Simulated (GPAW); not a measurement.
# Bands by layer and vacuum level of the (111) face of fcc Ag (6-atom slab), part 2 of 3

How far below the vacuum do the levels of the (111) face of fcc Ag (6-atom slab) lie, and where along the normal do they sit? Spin–orbit coupling is left out of the bands unless a step names it.

What experiments report for this system:
- Work function, clean surface: 4.62 eV (UPS secondary electron cut-off; sputtered and annealed single-crystal surface; 295 K). “Impact of fluorination on interface energetics and growth of pentacene on Ag(111)”, 2020, pmc:7492695.
- Work function, clean Ag(111) surface: 4.48 eV (secondary electron cutoff, synchrotron photoelectron spectroscopy; single crystal cleaned by Ar+ sputtering and annealing in UHV). “Robust Dipolar Layers between Organic Semiconductors and Silver for Energy-Level Alignment”, 2024, pmc:11009919.
- Work function, clean Ag(111): 4.72 eV (photoelectric measurement; bulk Ag crystal face, literature value; Literature value quoted for comparison with 3D Ag islands). Quoted in “Spatial inhomogeneity and temporal dynamics of a 2D electron gas in interaction with a 2D adatom gas”, 2017, pmc:5587567.

GPAW 26.7.0; DFT, PBEsol, PAW datasets of GPAW, plane waves, scalar-relativistic.

So far, work function, upper face (eV): step 2 (relaxing the atoms) 4.56.

## Step 3: Layer-resolved bands, DOS and potential

This is the main run. States are solved along the surface zone's path and weighed by where they lie along the normal, since photoemission sees the top layers.

File run.py:

```python
import json
import numpy as np
from ase import Atoms
from ase.parallel import paropen
from gpaw import GPAW, PW, FermiDirac, Mixer, MixerDif, setup_paths

setup_paths.insert(0, '.')
atoms = Atoms(['Ag', 'Ag', 'Ag', 'Ag', 'Ag', 'Ag'],
              cell=[[2.888885, 0.0, 0.0], [1.444442, 2.501848, 0.0], [0.0, 0.0, 24.793823]],
              scaled_positions=[[2e-06, 2e-06, 0.732406], [0.333346, 0.333346, 0.639971], [0.666667, 0.666667, 0.547568], [0.0, 0.0, 0.452432], [0.333345, 0.333345, 0.360022], [0.666656, 0.666656, 0.267581]],
              pbc=(True, True, True))
params = dict(mode=PW(420),
              xc='PBEsol',
              kpts={'size': (18, 18, 1), 'gamma': True},
              occupations=FermiDirac(0.05),
              nbands=-8,
              maxiter=200,
              txt='gs.txt',
              mixer=Mixer(0.05, 8, 80))
atoms.calc = calc = GPAW(**params)
atoms.get_potential_energy()
ef = calc.get_fermi_level()
nk, ns = len(calc.get_ibz_k_points()), calc.get_number_of_spins()
out = dict(free=atoms.get_potential_energy(force_consistent=True), ef=ef, nel=calc.get_number_of_electrons(), cell=atoms.cell[:], frac=atoms.get_scaled_positions(wrap=False),
           eig=[[calc.get_eigenvalues(k, s) for k in range(nk)] for s in range(ns)], forces=atoms.get_forces(apply_constraint=False))
out['v'] = calc.get_electrostatic_potential().mean(axis=(0, 1))
out['site_potential'] = calc.get_atomic_electrostatic_potentials()
dos = calc.dos(shift_fermi_level=False)
e = ef + np.arange(-30, 12, 0.05)
out['e'], out['dos'] = e - ef, dos.raw_dos(e, width=0.15)
kpts = [[-0.333333, 0.333333, 0.0], [-0.366667, 0.316667, 0.0], [-0.4, 0.3, 0.0], [-0.433333, 0.283333, 0.0], ..., [-0.35, 0.3, 0.0]]  # list cut here
bands = calc.fixed_density(kpts=kpts, symmetry='off', txt='bands.txt', convergence={'bands': -2})
out['band_e'] = [[bands.get_eigenvalues(k, s) for k in range(len(kpts))] for s in range(ns)]
bands.write('bands.gpw', mode='all')
with paropen('out.json', 'w') as f:
    json.dump(out, f, default=lambda a: a.tolist())
```

On the command line:

```console
$ gpaw-setup -f PBEsol Ag > setup.log
$ OMP_NUM_THREADS=1 mpirun -n 8 gpaw python run.py > run.log
```

Numbers of over 12 decimals in the logs are rounded to 6 here.

Output:

```text
__  _  _
 | _ |_)|_||  |
 |__||  | ||/\| - 26.7.0

units:  Angstrom and eV
cores:  8
OpenMP: True

Versions:

Paths:

Git-hashes:

OMP_NUM_THREADS: 1

Environment variables:
  GPAW_CPUPY:          False
  GPAW_DEBUG:          False
  GPAW_MPI_BACKEND:    cgpaw
  GPAW_MPI_OPTIONS:    None
  GPAW_NO_C_EXTENSION: False
  GPAW_NO_GPU_MPI:     False
  GPAW_TRACE:          False
  GPAW_USE_GPUS:       False

Input parameters:
  mode=PW(ecut=420.0),
  kpts=MonkhorstPack(size=(18, 18, 1), gamma=True),
  maxiter=200,
  mixer=Pulay(name='pulay', nmaxold=8, beta=0.05, weight=80, sigma=0.015, g_ss=None),
  nbands=-8,
  occupations=Occupations(name='fermi-dirac', width=0.05, fixmagmom=False),
  xc=XC(name='PBEsol')

Diagonalizing LCAO Hamiltonian
Converting LCAO to pw mode

       Ag

           Ag

               Ag

       Ag

           Ag

               Ag

Atoms  # Å, Bohr magnetons
|   | symbol |        x |        y |         z |    initial magnetic moments |
|---|--------|----------|----------|-----------|-----------------------------|
| 0 |     Ag | 0.000009 | 0.000005 | 18.159145 | ( 0.0000,  0.0000,  0.0000) |
| 1 |     Ag | 1.444497 | 0.833981 | 15.867328 | ( 0.0000,  0.0000,  0.0000) |
| 2 |     Ag | 2.888886 | 1.667900 | 13.576304 | ( 0.0000,  0.0000,  0.0000) |
| 3 |     Ag | 0.000000 | 0.000000 | 11.217519 | ( 0.0000,  0.0000,  0.0000) |
| 4 |     Ag | 1.444493 | 0.833979 |  8.926322 | ( 0.0000,  0.0000,  0.0000) |
| 5 |     Ag | 2.888838 | 1.667872 |  6.634356 | ( 0.0000,  0.0000,  0.0000) |

Unit cell  # Å
| periodic |        x |        y |         z |   lengths |    angles |
|----------|----------|----------|-----------|-----------|-----------|
|      yes | 2.888885 | 0.000000 |  0.000000 |  2.888885 | 90.000000 |
|      yes | 1.444442 | 2.501848 |  0.000000 |  2.888885 | 90.000000 |
|      yes | 0.000000 | 0.000000 | 24.793823 | 24.793823 | 60.000011 |

Number of symmetries: 1
Symmetry operations  # r_c * U_cc + t_c -> r_c
|   | kind |            matrix            |
|---|------|------------------------------|
| 0 |  E   |  1, 0, 0,  0, 1, 0,  0, 0, 1 |

BZ-sampling:
  Number of BZ points: 324
  Number of IBZ points: 164

  Monkhorst-Pack size: [18, 18, 1]
  Monkhorst-Pack shift: [0.027778, 0.027778, 0.0]

K-points  # in reciprocal-cell coordinates
|     |                                coordinates |     weight |
|-----|--------------------------------------------|------------|
|   0 | ( -0.00000000,  -0.00000000,   0.00000000) | 0.00308642 |
|   1 | ( -0.00000000,   0.05555556,   0.00000000) | 0.00617284 |
|   2 | ( -0.00000000,   0.11111111,   0.00000000) | 0.00617284 |
|   3 | ( -0.00000000,   0.16666667,   0.00000000) | 0.00617284 |
|   4 | ( -0.00000000,   0.22222222,   0.00000000) | 0.00617284 |
|   5 | ( -0.00000000,   0.27777778,   0.00000000) | 0.00617284 |
|   6 | ( -0.00000000,   0.33333333,   0.00000000) | 0.00617284 |
|   7 | ( -0.00000000,   0.38888889,   0.00000000) | 0.00617284 |
|   8 | ( -0.00000000,   0.44444444,   0.00000000) | 0.00617284 |
|   9 | ( -0.00000000,   0.50000000,   0.00000000) | 0.00308642 |
| ... |                                            |            |
| 163 | (  0.50000000,   0.50000000,   0.00000000) | 0.00308642 |

Plane wave coefficients: 3543
Cutoff: 420.0 eV

Spin-components: 1 (collinear spins)
Bands:           59
Projectors:      36
Spin-degeneracy: 2
Datatype:        complex128

  Storage: CPU
  Wave functions: 542_320_448 bytes (67_790_056 per core)
  Projectors: 193_029_312 bytes (24_128_664 per core)

Parallelization:
  kpt:    8
  domain: 1
  band:   1

Density:
  Valence electrons: 102.0
  Components: 1
  Grid points: [ 14  14 120]
  Charge: 0.0  # |e|

Potential:
  Grid points: [ 14  14 120]

species:
  Ag:
    name:    Silver
    Z:       47.0
    valence: 17
    core:    30
    charge:  0.0  # [|e|]
    compensation charges:
      type: gauss
      rc: 0.40  # [Å]
      lmax: 2
    cutoffs:
      filter: 2.35  # [Å]
      core: 2.19  # [Å]
    projectors
    | kind |    occ | energy [eV] | rcut [Å] |
    |------|--------|-------------|----------|
    |   5s |  1.000 |      -4.417 |    1.286 |
    |   4p |  6.000 |     -58.524 |    1.328 |
    |   5p |  0.000 |      -0.670 |    1.328 |
    |   4d | 10.000 |      -7.455 |    1.180 |
    |    s |        |      22.795 |    1.286 |
    |    d |        |      19.756 |    1.180 |

    Using partial waves for Ag as LCAO basis

Reference energy: -867173.805462  # eV

eigensolver:
  PPCG
  Converge bands: occupied
  niter=2

density mixing:
  Pulay-Mixer
  Linear mixing parameters: 0.05
  Old densities: 8
  Fourier metric: weight=80, sigma=0.015

occupation numbers:
  Fermi-Dirac:
    width: 0.0500  # eV

poisson solver:
  ecut: 3360.0  # eV

xc functional:
  name: PBEsol with 2 nearest neighbor stencil

Initialization done in: 3.667 s

convergence criteria:
- Maximum [total energy] change in last 3 cyles: 0.0005 eV / valence electron
- Maximum integral of absolute [dens]ity change: 0.0001 electrons / valence electron
- Maximum integral of absolute [eigenst]ate change: 4e-08 eV^2 / valence electron
maximum number of iterations: 200

SCF iterations
|iter     |     time |      energy | eigst |  dens |
|---------|----------|-------------|-------|-------|
|iter:   1|       0s |  -21.266844 | -0.28 |       |
|iter:   2|       7s |  -20.902681 | -1.88 | -1.31 |
|iter:   3|      15s |  -19.718752 | -1.44 | -1.36 |
|iter:   4|      22s |  -19.697489 | -3.25 | -1.99 |
|iter:   5|      30s |  -19.682166c| -3.84 | -2.02 |
|iter:   6|      38s |  -19.665919c| -3.93 | -2.09 |
|iter:   7|      45s |  -19.660555c| -3.45 | -2.24 |
|iter:   8|      53s |  -19.653150c| -3.99 | -2.52 |
|iter:   9|      60s |  -19.652571c| -3.96 | -2.92 |
|iter:  10|      68s |  -19.651909c| -4.77 | -3.14 |
|iter:  11|      76s |  -19.651933c| -5.65 | -3.61 |
|iter:  12|      83s |  -19.651932c| -6.47 | -4.02c|
|iter:  13|      91s |  -19.651935c| -7.14 | -4.27c|
|iter:  14|      98s |  -19.651936c| -7.56c| -4.42c|

Converged in 14 steps
SCF loop duration: 106.476 s (7.605 s/step)
Energy contributions relative to reference atoms: (reference = -867173.805462)

Energy contributions:
  Kinetic:         -16.518974
  Coulomb:           8.107804
  Zero:              1.290555
  External:          0.000000
  Xc:              -12.524339
  Entropy:          -0.013965
  Spinorbit:         0.000000
  ----------------------------
  Free energy:     -19.658919
  Extrapolated:    -19.651936

dipole moment: (-27.140955, -15.669841, 0.000040)  # |e|*Ang

Fermi level: 2.651
Eigenvalues  # (at kpt = [-0.000, -0.000, 0.000])
| band index |      eig [eV] | occ [0-2] |
|------------|---------------|-----------|
|          0 |       -52.803 |     2.000 |
|        ... |               |           |
|         46 |        -0.644 |     2.000 |
|         47 |        -0.644 |     2.000 |
|         48 |        -0.347 |     2.000 |
|         49 |        -0.347 |     2.000 |
|         50 |        -0.196 |     2.000 |
|         51 |        -0.196 |     2.000 |
|         52 |         0.374 |     2.000 |
|         53 |         2.204 |     2.000 |
|         54 |         2.834 |     0.050 |
|         55 |         6.924 |     0.000 |
|         56 |         7.068 |     0.000 |
|         57 |         8.392 |     0.000 |
|         58 |         8.681 |     0.000 |

No gap
No difference between direct/indirect transitions

Forces  # eV/Ang
|        x |        y |        z |
|----------|----------|----------|
|  0.00004 |  0.00002 |  0.05645 |  # Ag   0
| -0.00002 | -0.00001 |  0.01397 |  # Ag   1
| -0.00002 | -0.00001 | -0.19845 |  # Ag   2
|  0.00004 |  0.00002 |  0.19809 |  # Ag   3
| -0.00005 | -0.00003 | -0.01421 |  # Ag   4
|  0.00002 |  0.00001 | -0.05641 |  # Ag   5

Force computation time: 0.804  # s
```

Run time: 2.4 min. Hardware: 8 MPI ranks of Arm Neoverse V1, shared host; 19 min of CPU time.

This step gave:

```yaml
free_energy: -19.66 eV
fermi_energy: 2.651 eV
work_function_upper_face: 4.590 eV
work_function_lower_face: 4.590 eV
dos_at_the_fermi_level: 1.677 states/eV/cell
```

A(k,E), total over k along the path and E. Zero: Fermi level.

Ten even steps from '_' (0.0 eV⁻¹) to '@' (14.5 eV⁻¹), each cell a mean:
```
::____________________________________________________....::
....__________________________________________________......
____________________________________________________......__
__..________________________________________......::....____
____..________________________________________::::....______
____________________________________________..........______
______________________________________________....__________
______..____________________________________....____________
________..__________________________________..______________
________..________________________________..________________
________....________________..__________....________________
__________....__....__......__....____..............________
==========--==--::::------------::----==++##%%%%%%**++======
============++**++++++**++**++++==++**%%##++======++**++====
++++++++++++++**####************##%%##++==----------==++++++
****++++********%%@@@@%%%%%%@@@@@@%%**++==--------====++++**
++++++++++********####%%%%%%%%##++++==============----==++++
####************==::..........::--====----::::::::--==****##
--------==----------::::..::::------==++++++====++++++==----
______________......::::::::::..........::::------::..______
________________..................__________________________
____________________..........______________________________
```
Columns: k along the path (Å⁻¹) from 0 to 3.43; rows upwards: E (eV) from -7.7 to 3.7.

A(k,E), top over k along the path and E. Zero: Fermi level.

Values in eV⁻¹, 12 rows by 16 columns, each cell a mean:
```
0.75 0.29 0.21 0.22 0.06 0.02 0.01 0.01 0.02 0.20 0.20 0.23 0.08 0.08 0.51 1.01
0.31 0.29 0.24 0.28 0.24 0.03 0.02 0.02 0.12 0.27 0.24 0.30 0.26 0.56 0.93 0.34
0.12 0.42 0.28 0.20 0.36 0.22 0.05 0.10 0.35 0.30 0.23 0.27 0.91 0.94 0.49 0.05
0.04 0.42 0.29 0.29 0.23 0.48 0.41 0.48 0.37 0.21 0.24 0.35 0.61 0.49 0.08 0.04
0.05 0.23 0.44 0.26 0.32 0.23 0.46 0.35 0.23 0.27 0.31 0.47 0.33 0.11 0.06 0.05
0.10 0.13 0.56 0.40 0.32 0.38 0.20 0.32 0.32 0.38 0.37 0.53 0.19 0.15 0.11 0.10
0.93 1.14 1.19 1.20 0.93 1.00 1.20 1.07 0.99 0.98 1.43 1.95 2.26 1.85 1.19 0.92
2.63 2.44 2.35 2.84 3.04 3.03 3.20 3.11 2.90 3.24 3.53 2.70 2.34 2.69 2.91 2.67
2.95 2.89 3.06 3.36 3.83 4.31 4.29 4.34 4.19 3.49 2.59 2.09 1.89 1.94 2.38 2.92
3.02 2.95 2.97 2.83 2.37 1.37 0.97 1.11 1.87 2.31 1.93 1.65 1.57 1.86 2.60 3.01
0.48 0.61 0.63 0.73 0.95 1.18 1.25 1.23 1.09 1.06 1.33 1.68 1.82 1.61 0.93 0.50
0.08 0.09 0.09 0.10 0.24 0.57 0.62 0.63 0.41 0.14 0.12 0.13 0.15 0.13 0.10 0.08
```
Columns: k along the path (Å⁻¹) from 0 to 3.43; rows upwards: E (eV) from -7.7 to 3.7.

A(k,E), middle over k along the path and E. Zero: Fermi level.

Ten even steps from '0' (0.01 eV⁻¹) to '9' (4.99 eV⁻¹), each cell a mean:
```
300000000000000000000000000002
100000000000000000000000000012
000000000000000000000000001120
000000000000000000000000011200
000000000000000000000001211100
000000000000000000000001111000
000000000000000000000000110000
000100000000000000000011100000
000000000000000000000010000000
000010000000000000000100000000
000011000000000000001100000000
000001100001110010011111110000
444443322222322222234678765444
333223554445555444577533345433
555555566666666667754333334455
444444568987678998754332344444
555556666789998755444444433455
776666664211111234332222234567
444444333321112333455444455544
000000111123332112222344431000
000000001100000110000000000000
000000000011111100000000000000
```
Columns: k along the path (Å⁻¹) from 0 to 3.43; rows upwards: E (eV) from -7.7 to 3.7.

Peaks of A(k,E) at the labelled points: for each region the eleven nearest the zero at most, each over 6 % of that point's highest, and the highest may be left out; weight and spread sum the levels within three half widths or 0.3 eV, so near peaks share levels. Peaks of the spectral function, the first 40 of 74 rows:

```tsv
point	weight on	E (eV)	A (1/eV)	weight near the peak	rms spread of levels (eV)
K	total	-5.52	10.92	11	0.238
K	total	-5.22	11.25	8	0.175
K	total	-4.62	10.23	8	0.193
K	total	-4.24	11.04	8	0.193
K	total	-3.72	10.1	5	0.082
K	total	-2.98	10.47	6	0.093
K	total	3.26	6.922	5	0.215
K	top	-5.52	3.687	3.58	0.235
K	top	-5.2	3.65	2.856	0.185
K	top	-4.6	2.936	2.96	0.18
K	top	-4.24	4.86	2.96	0.18
K	top	-3.6	3.216	1.49	0.076
K	top	-3.04	3.494	2.05	0.096
K	top	3.26	1.714	1.518	0.219
K	middle	-5.7	4.235	2.275	0.098
K	middle	-5.24	3.99	2.286	0.147
K	middle	-4.62	4.385	2.081	0.084
K	middle	-3.74	4.45	2.02	0.043
K	middle	-2.94	3.725	1.899	0.076
K	middle	3.26	3.495	1.964	0.17
Γ	total	-7.24	2.673	1	0
Γ	total	-6.2	5.481	4	0.157
Γ	total	-4.7	22	15	0.143
Γ	total	-3.68	14.34	9	0.163
Γ	total	-2.96	8.485	6	0.186
Γ	total	-2.28	3.013	1	0
Γ	total	-0.44	2.371	1	0
Γ	total	0.18	2.332	1	0
Γ	top	-7.24	1.065	0.426	0
Γ	top	-6.18	2.149	1.343	0.155
Γ	top	-4.68	6.625	4.963	0.15
Γ	top	-3.66	4.527	2.871	0.161
Γ	top	-2.98	3.264	2.145	0.173
Γ	top	-2.28	0.983	0.317	0
Γ	top	-0.44	1.054	0.453	0
Γ	top	0.18	0.948	0.407	0
Γ	middle	-7.26	0.544	0.147	0
Γ	middle	-6.4	2.203	1.313	0.127
Γ	middle	-4.7	8.81	5.074	0.11
Γ	middle	-3.68	5.304	3.259	0.166
```

The planar mean, electrostatic potential oscillates, so the rows of the table below give means over windows of 2.32 Å about each position, cut where the curve ends. Its maxima inside the range that stand out by 2 % of the span (Å: eV): 7.7: 0.600, 10.0: 0.563, 12.4: 1.01, 14.8: 0.562, 17.0: 0.599. Its minima: 6.6: -20.5, 8.9: -20.6, 11.3: -20.6, 13.5: -20.6, 15.9: -20.6, 18.2: -20.5.

From the Fermi level. The planar mean, electrostatic potential by z; means over each step:

z (Å), planar mean, electrostatic potential (eV) and a bar from the least value:
```
     1.16        4.6 ##############################
     3.48        4.5 ##############################
     5.80       -5.2 ########
     8.12       -8.5 
    10.44       -8.5 
    12.76       -8.0 #
    15.08       -8.5 
    17.40       -8.4 
    19.72        1.8 ########################
    22.04        4.6 ##############################
    24.36        4.6 ##############################
```

The DOS has structure finer than the step of the table below, so its rows give means over 0.5 eV, whole bins alone (the curve runs from -9 to 5 eV). Peaks (eV: height): -5.80: 17.3, -4.50: 22.2, -2.90: 22.4, 4.80: 3.55.

Table of DOS by E, zero at the Fermi level; means over each step:

```tsv
E (eV)	DOS (states/eV/cell)
-8.5	0
-8.0	0.0259
-7.5	0.273
-7.0	0.596
-6.5	2.59
-6.0	13.7
-5.5	14.3
-5.0	14.3
-4.5	20.3
-4.0	17.1
-3.5	17.8
-3.0	19.2
-2.5	4.93
-2.0	1.44
-1.5	1.50
-1.0	1.31
-0.5	1.64
0.0	1.59
0.5	1.93
1.0	1.66
1.5	1.75
2.0	2.07
2.5	1.28
3.0	1.76
3.5	1.06
4.0	1.69
4.5	2.33
```

Electrostatic potential energy averaged over the atom's compensation charge by atom:

```tsv
atom	electrostatic potential energy averaged over the atom's compensation charge (eV)
Ag1	-80.0
Ag2	-80.4
Ag3	-80.4
Ag4	-80.4
Ag5	-80.4
Ag6	-80.0
```

States with weight above 0.08 nearest the zero at K of the zone, within the window kept, -7.7 to 4.0 eV (levels that the program groups as degenerate share a row):

```tsv
E (eV)	weight, total	weight, top	weight, middle
-3.77	1.00	0.03	0.94
-3.74	2.00	0.52	0.95
-3.58	2.00	0.94	0.12
-3.13	2.00	0.84	0.32
-3.01	1.00	0.42	0.16
-2.94	2.00	0.40	1.20
-2.90	1.00	0.39	0.21
3.26	1.00	0.22	0.56
3.26	2.00	0.48	1.04
3.70	2.00	0.82	0.36
```

States with weight above 0.08 nearest the zero at Γ of the zone, within the window kept, -7.7 to 4.0 eV (levels that the program groups as degenerate share a row):

```tsv
E (eV)	weight, total	weight, top	weight, middle
-3.75	1.00	0.36	0.27
-3.69	2.00	0.81	0.39
-3.68	2.00	0.30	1.38
-3.54	2.00	0.77	0.45
-3.29	2.00	0.62	0.76
-3.00	2.00	0.92	0.15
-2.85	2.00	0.60	0.79
-2.28	1.00	0.32	0.37
-0.45	1.00	0.45	0.09
0.18	1.00	0.41	0.18
```

States with weight above 0.08 nearest the zero at M of the zone, within the window kept, -7.7 to 4.0 eV (levels that the program groups as degenerate share a row):

```tsv
E (eV)	weight, total	weight, top	weight, middle
-2.75	1.00	0.29	0.41
-2.69	1.00	0.21	0.57
-2.60	1.00	0.50	0.01
-2.58	1.00	0.45	0.09
-0.21	1.00	0.26	0.48
0.41	1.00	0.40	0.20
0.94	1.00	0.32	0.37
1.26	1.00	0.26	0.48
1.51	1.00	0.44	0.12
1.59	1.00	0.36	0.28
```

The largest force component on a free atom is 0.056 eV/Å, a little over the usual target of 0.03 eV/Å.

(Part 2 of 3 ends here.)

[Logs are printed without paths, hosts, clocks, repeated set-up lines and the standing remarks that a program may print on its own settings, such as how far it seeks lower states.]

[Hosts, paths, dates, database ids (printed as entryN), source tags and the programs' standing remarks are cut or masked in the printed files.]

[Maps of the electrostatic potential energy from the unnamed code leave out the sawtooth potential of an applied field or a dipole correction, so their vacuum need not be flat; work functions include it.]
